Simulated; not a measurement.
# The vacancy V_O in CaO (Fm-3m) at charge 0, part 2 of 2

One charge state (0) of a vacancy in CaO (Fm-3m), run in a cell of 54 host atoms with 1 O taken out.

Plane-wave PAW DFT, r2SCAN; relaxation and single points of a defect supercell.

So far: Starting point; Relaxing the atoms, r2SCAN.

## (3) Levels and charges at this geometry

Level of this step: plane-wave PAW DFT, r2SCAN; single point of a neutral defect supercell on the structure relaxed with r2SCAN; PAW set soft_1.

Defect states can disperse in a cell of this size, so the energy is taken again at a 2×2×2 shifted mesh, on the relaxed structure. This run also reports how far each state near the gap is spread.

The sampling is now a 2×2×2 shifted mesh.

Input file q0.point/input.yaml:

```yaml
crystal:
  checkpoint: "../q0.relax.run"
  host: checkpoint
basis:
  ecutwfc: 500
  xc_grid: 2
hamiltonian:
  xc: r2scan
  pseudopotentials: { kind: paw, paw: { folder: soft_1 } }
kpoints:
  mp_grid: { grid: [2, 2, 2], shift: [0.5, 0.5, 0.5] }
scf:
  occupations: { method: fermi_dirac, width: 0.01 }
  max_iter: 80
output:
  forces: true
  eigenvalues: true
  charged_corrections:
    epsilon: 3.85
    static_epsilon: 16.67
    defect_position: [0.5, 0.5, 0.5]
  eigenstates: { localisation: true }
  populations: true
  band_densities: [{ bands: [v1, v1] }, { bands: [c1, c1] }]
  write_density: true
  write_potential: true
  volumetric_format: npy
checkpoint:
  read: "../q0.relax.run"
  write: "../q0.point.run"
  compress: false
  write_wavefunctions: false
  write_every: 100000
```

Command:

```
dft run input.yaml --threads 4 --pin off --max-ram 15073MiB --backend cpu --events-out ev --progress --plain --runs-dir out
```

Numbers of over 12 decimals in the logs are rounded to 6 here.

The program printed:

```text
[...]
crystal.checkpoint: the structure is that of <dir>, a `relax` run, at its step 6: its result, under r2scan at a charge of 0 e; 53 atoms read, 0 with a starting moment; crystal.structure_sha256 for this input is
[...]
Crystal: 53 atoms, lattice volume = 679.343 Å³
Basis set: ecut = 500 eV, 17153 PW (Γ), exchange–correlation on 144×144×144 points (8 copies of the dense FFT grid, shifted against one another)
Bands: 266, of which v1, the nominal top of the filled ones, is band 213 counted from 1 (212 counted from 0)
Symmetry: 1 space group operations
[...]
k-points: 4 of 8 (time reversal used)
[...]
Stability of the state it starts from, as read at its close in the unpolarized treatment: not read negative (Ritz values of 1 − χ₀K, real part plus size of imaginary part, from 0.93 to 1.7, by its mixing steps under no symmetry)
[...]
SCF iter   7: F=-64064.498306 eV  HF=-64064.498306 eV  |F-HF|=2.55e-10  |Δ(HF+E_count)|=   2.08e-8  Δρ=9.22e-7  dr2=6.23e-9  dr2_τ=3.28e-10  ethr=2.35e-11  ⟨swp⟩=7.2  Hψ=5234  notcnv=0
SCF 1 converged in 7 iterations: F = -64064.498306 eV  dr2 = 6.23e-9
[...]
SCF converged after 7 iterations
Free energy (F): -64064.498306 eV
[...]
Internal energy: -64064.498306 eV  (E = F + TS)
E sigma→0 (E₀):  -64064.498306 eV
Fermi energy:    12.340024 eV
[...]
--- Forces (eV/Å), atoms counted from 1 ---
  atom   1  Ca    -0.00211761    -0.00141318     0.00024561
  atom   2  O      0.00216626     0.00328666     0.00461373
  [... 25 atoms left out ...]
  atom  28  Ca     0.02850614     0.02746253     0.05029894
  [... 2 atoms left out ...]
  atom  31  O     -0.00083276    -0.00102349     0.00206057
  atom  32  Ca     0.03138571     0.04995983     0.02634947
  [... 1 atom left out ...]
  atom  34  Ca    -0.05221775    -0.03201993    -0.03153814
  [... 4 atoms left out ...]
  atom  39  O      0.00098092    -0.00201640     0.00177119
  [... 3 atoms left out ...]
  atom  43  O      0.00067846    -0.00066154     0.00452807
  atom  44  Ca     0.05235549     0.03314376     0.02720715
  atom  45  O     -0.00737792     0.00908034     0.01163743
  atom  46  Ca    -0.03231096    -0.05258939    -0.02984611
  [... 3 atoms left out ...]
  atom  50  Ca    -0.02967910    -0.02817340    -0.05356352
  [... 3 atoms left out ...]
  max |Σ_I F_I| component: 4.23e-2 eV/Å
--- Band table (eV) ---
[...]
[... further k-points left out ...]
--- Löwdin populations: 53 sites ---
  site symbol       q [e]
     0     Ca      8.3240
     1      O      7.3769
  [... 25 atoms left out ...]
    27     Ca      8.4653
  [... 2 atoms left out ...]
    30      O      7.3839
    31     Ca      8.4654
  [... 1 atom left out ...]
    33     Ca      8.4653
  [... 4 atoms left out ...]
    38      O      7.3838
  [... 3 atoms left out ...]
    42      O      7.3838
    43     Ca      8.4653
    44      O      7.3841
    45     Ca      8.4653
  [... 3 atoms left out ...]
    49     Ca      8.4653
  [... 3 atoms left out ...]
  spilling = 0.019911 (of n_electrons = 426.000000)
--- Band densities, each state counted as filled ---
  window                                       electrons  max residual (eV)  cut levels
  bands: [v1, v1]                               2.000000             1.1e-9           0
  bands: [c1, c1]                               2.000000             2.7e-4           0
```

Elapsed: 91 s, on 4 threads of Arm Neoverse V2, shared host; peak memory 4.3 GiB.

Under r2SCAN at a 2×2×2 shifted mesh the largest force component on this structure is 0.05 eV/Å.

States next to the filling edge at the first k-point, on the run's own zero (eigenstates.tsv). The participation number counts the atoms that a state is spread over, of 53; bands count from 0.

| spin | band | energy (eV) | occupation | participation | largest share on | share |
| --- | --- | --- | --- | --- | --- | --- |
| both | 207 | 7.959 | 2.00 | 21.8 | O53 | 0.08 |
| both | 208 | 7.962 | 2.00 | 23.9 | O35 | 0.06 |
| both | 209 | 8.082 | 2.00 | 26.8 | O4 | 0.05 |
| both | 210 | 8.223 | 2.00 | 26.8 | O2 | 0.05 |
| both | 211 | 8.223 | 2.00 | 26.8 | O2 | 0.05 |
| both | 212 | 11.831 | 2.00 | 8.1 | Ca28 | 0.14 |
| both | 213 | 13.066 | 0.00 | 45.4 | Ca1 | 0.03 |
| both | 214 | 13.067 | 0.00 | 46.0 | Ca30 | 0.03 |
| both | 215 | 13.067 | 0.00 | 46.0 | Ca15 | 0.03 |
| both | 216 | 13.575 | 0.00 | 44.0 | Ca27 | 0.03 |
| both | 217 | 13.579 | 0.00 | 44.8 | Ca1 | 0.03 |

Under r2SCAN at the first k-point of a 2×2×2 shifted mesh, the highest filled state is spread over 8 of 53 atoms, and the lowest empty one, 1.24 eV above it, is spread over 45 of 53 atoms.

Löwdin populations of the atoms near the centre, and their excess over far atoms of the same element, which can also hold differences between inequivalent host sites (the log counts sites from 0):

| atom | distance from the centre (Å) | electrons | excess |
| --- | --- | --- | --- |
| Ca50 | 2.35 | 8.465 | 0.141 |
| Ca46 | 2.35 | 8.465 | 0.141 |
| Ca44 | 2.35 | 8.465 | 0.141 |
| Ca34 | 2.36 | 8.465 | 0.141 |
| Ca32 | 2.36 | 8.465 | 0.141 |
| Ca28 | 2.36 | 8.465 | 0.141 |
| O43 | 3.28 | 7.384 | 0.006 |
| O45 | 3.28 | 7.384 | 0.007 |

Smooth density of the highest filled band in the ac plane at fractional y = 0.500, through the centre, with atoms of O within 0.45 Å of it.

Values in Å⁻³, 13 rows by 16 columns, each cell a mean:
```
0.00 0.00 0.00 0.00 0.00 0.00 0.00 0.00 0.00 0.00 0.00 0.00 0.00 0.00 0.00 0.00
0.00 0.00 0.00 0.00 0.00 0.00 0.00 0.00 0.00 0.00 0.00 0.00 0.00 0.00 0.00 0.00
0.00 0.00 0.00 0.01 0.00 0.00 0.00 0.00 0.01 0.00 0.00 0.00 0.00 0.00 0.00 0.00
0.00 0.00 0.00 0.00 0.00 0.01 0.01 0.01 0.00 0.00 0.00 0.00 0.00 0.00 0.00 0.00
0.00 0.00 0.00 0.00 0.01 0.04 0.07 0.07 0.04 0.01 0.00 0.00 0.00 0.00 0.00 0.00
0.00 0.00 0.00 0.00 0.01 0.05 0.10 0.13 0.11 0.06 0.02 0.00 0.00 0.00 0.00 0.00
0.00 0.00 0.01 0.01 0.00 0.03 0.09 0.14 0.15 0.11 0.05 0.01 0.01 0.01 0.00 0.00
0.00 0.00 0.00 0.00 0.00 0.00 0.03 0.08 0.11 0.11 0.06 0.02 0.00 0.00 0.00 0.00
0.00 0.00 0.00 0.00 0.00 0.00 0.00 0.02 0.04 0.05 0.04 0.01 0.00 0.00 0.00 0.00
0.00 0.00 0.00 0.00 0.00 0.00 0.00 0.00 0.00 0.01 0.01 0.00 0.00 0.00 0.00 0.00
0.00 0.00 0.00 0.00 0.00 0.00 0.00 0.01 0.01 0.00 0.00 0.00 0.01 0.01 0.00 0.00
0.00 0.00 0.00 0.00 0.00 0.00 0.00 0.00 0.00 0.00 0.00 0.00 0.00 0.00 0.00 0.00
0.00 0.00 0.00 0.00 0.00 0.00 0.00 0.00 0.00 0.00 0.00 0.00 0.00 0.00 0.00 0.00
```
Columns run along a (9.9 Å), rows up along c (9.9 Å). Atoms in or near the plane, at fractional coordinates: O at (0.17, 0.17), O at (0.16, 0.50), O at (0.16, 0.83), O at (0.50, 0.17), O at (0.50, 0.83), O at (0.83, 0.17), O at (0.83, 0.50), O at (0.83, 0.83).

Smooth density of the lowest empty band in the ac plane at fractional y = 0.500, through the centre, with atoms of O within 0.45 Å of it.

Values in units of 1e-3 Å⁻³, 13 rows by 16 columns, each cell a mean:
```
2.3 1.5 1.6 2.2 3.1 2.4 1.7 1.8 2.5 4.1 3.7 1.9 1.3 1.8 3.6 4.3
2.3 0.9 1.3 1.1 1.8 2.2 1.0 1.1 1.5 1.7 2.8 1.5 0.8 1.6 1.6 3.0
2.4 1.3 1.4 1.1 1.2 2.5 2.0 1.4 1.0 0.7 2.0 2.5 1.4 1.6 0.8 1.5
2.9 2.7 1.7 1.3 1.3 2.5 3.3 2.3 1.7 1.6 2.1 3.4 2.9 1.6 1.3 1.8
2.4 1.8 1.9 2.7 3.0 2.0 1.6 2.0 3.5 4.9 3.8 2.1 1.9 2.1 3.2 3.7
2.6 0.9 1.1 1.4 2.6 2.3 0.7 0.3 1.4 4.0 4.6 2.0 0.6 1.0 1.9 3.8
2.9 1.4 1.8 1.0 1.5 3.2 2.2 0.5 0.2 1.1 2.7 2.1 0.9 2.0 1.1 2.3
4.0 3.1 1.3 0.8 1.4 4.1 5.4 2.9 0.9 0.6 1.7 3.1 2.2 1.2 0.8 2.0
2.9 3.1 2.4 2.4 2.4 2.8 4.1 3.7 2.6 2.2 2.0 2.4 2.7 2.2 2.2 2.4
1.9 1.0 1.0 2.0 3.4 2.4 1.2 1.1 1.4 2.7 2.9 1.4 0.9 1.2 2.0 3.0
2.1 1.0 1.8 1.4 1.7 2.4 1.1 1.1 1.7 1.3 2.3 1.6 1.0 1.8 1.0 2.0
3.5 2.4 1.4 0.8 1.1 2.8 2.7 1.4 1.0 0.8 1.8 2.5 1.3 1.1 0.9 1.7
3.3 3.9 2.5 1.8 1.9 2.9 4.0 3.2 2.5 2.5 2.4 2.9 2.6 2.1 2.2 2.2
```
Columns run along a (9.9 Å), rows up along c (9.9 Å). Atoms in or near the plane, at fractional coordinates: O at (0.17, 0.17), O at (0.16, 0.50), O at (0.16, 0.83), O at (0.50, 0.17), O at (0.50, 0.83), O at (0.83, 0.17), O at (0.83, 0.50), O at (0.83, 0.83).

Electrostatic potential energy in the ac plane at fractional y = 0.500, through the centre, with atoms of O within 0.45 Å of it. With pseudopotentials it is smooth inside the atoms' cores, unlike the true potential.

Ten even steps from '0' (-28 eV) to '9' (14 eV), each cell a mean:
```
9999999889999999889999999889
9998899889998899989999899988
9972158999983138999995126999
9982004999994002899996001699
9996102899998201699999400499
9899756899999865899899965699
9889999999889999999889999999
9999999999999999999999999999
9999999899999999989999999889
9998899989999999989999899988
9972159999999999999995126999
9981005999999999999996001699
9996102899999999999999400499
9899855899999999999999975699
9889999999889999999989999999
9999999999999999999999999999
9999999889999999999999999889
9998899889998899989999889988
9972258999984148999996226999
9982004999994003899996001699
9996102899998201699999400499
9899755899899855899899965699
9889999999889999999888999999
9999999999999999999999999999
```
Columns run along a (9.9 Å; values clipped at the 3rd and 97th percentile), rows up along c (9.9 Å). Atoms in or near the plane, at fractional coordinates: O at (0.17, 0.17), O at (0.16, 0.50), O at (0.16, 0.83), O at (0.50, 0.17), O at (0.50, 0.83), O at (0.83, 0.17), O at (0.83, 0.50), O at (0.83, 0.83).

From the caveats of place-levels on the r2SCAN run of this state at a 2×2×2 shifted mesh, each cut to its opening words:

- charge 0: its alignment with the host at atomic sites is doubtful: the cell is too small to show whether the defect's potential has decayed: take a larger one

## (4) Outcome

```
charge                                                                 : 0
total moment                                                           : none, the run has no spin polarisation
energy gained in the first finished relaxation of this state as set up : 0.80 eV, from the randomly displaced start
largest displacement from the ideal sites                              : 0.03 Å
atoms nearest to the centre                                            : Ca 2.35, Ca 2.35, Ca 2.35, Ca 2.36, Ca 2.36, Ca 2.36 Å
highest filled state at the first k-point                              : spread over 8 of 53 atoms
lowest empty state at the first k-point                                : 1.24 eV above it, spread over 45 of 53 atoms
```

In words: At charge 0 the cell relaxes by 0.80 eV from its start (a figure that depends in part on that start) in its first finished relaxation; after the last one (r2SCAN) atoms stand up to 0.03 Å from the ideal sites; at the first k-point the highest filled state is spread over 8 of 53 atoms and the lowest empty one lies 1.24 eV above it. place-levels (r2SCAN) holds charge 0 at 0 μB, and puts (+1/0) at 3.43 eV and (0/−1) at 4.18 eV (with band filling) above the valence top, with a gap of 4.15 eV. The energy fell by 0.798 eV from the randomly displaced start; against the sites as typed, Ca50 ends farthest off, by 0.03 Å, once the mean shift is taken out. Keep in mind: r2SCAN makes the gap too small and tends to spread out bound carriers.

[Logs are printed without paths, hosts, clocks, repeated set-up lines and the standing remarks that a program may print on its own settings, such as how far it seeks lower states.]

[Hosts, paths, dates, database ids (printed as entryN), source tags and the programs' standing remarks are cut or masked in the printed files.]

[A defect's name tells the site on which it was built; relaxed atoms can leave that site.]

[For some hosts the program warned that the k-mesh of the response run may be too coarse for force constants and the static dielectric constant; such warnings are not shown here.]
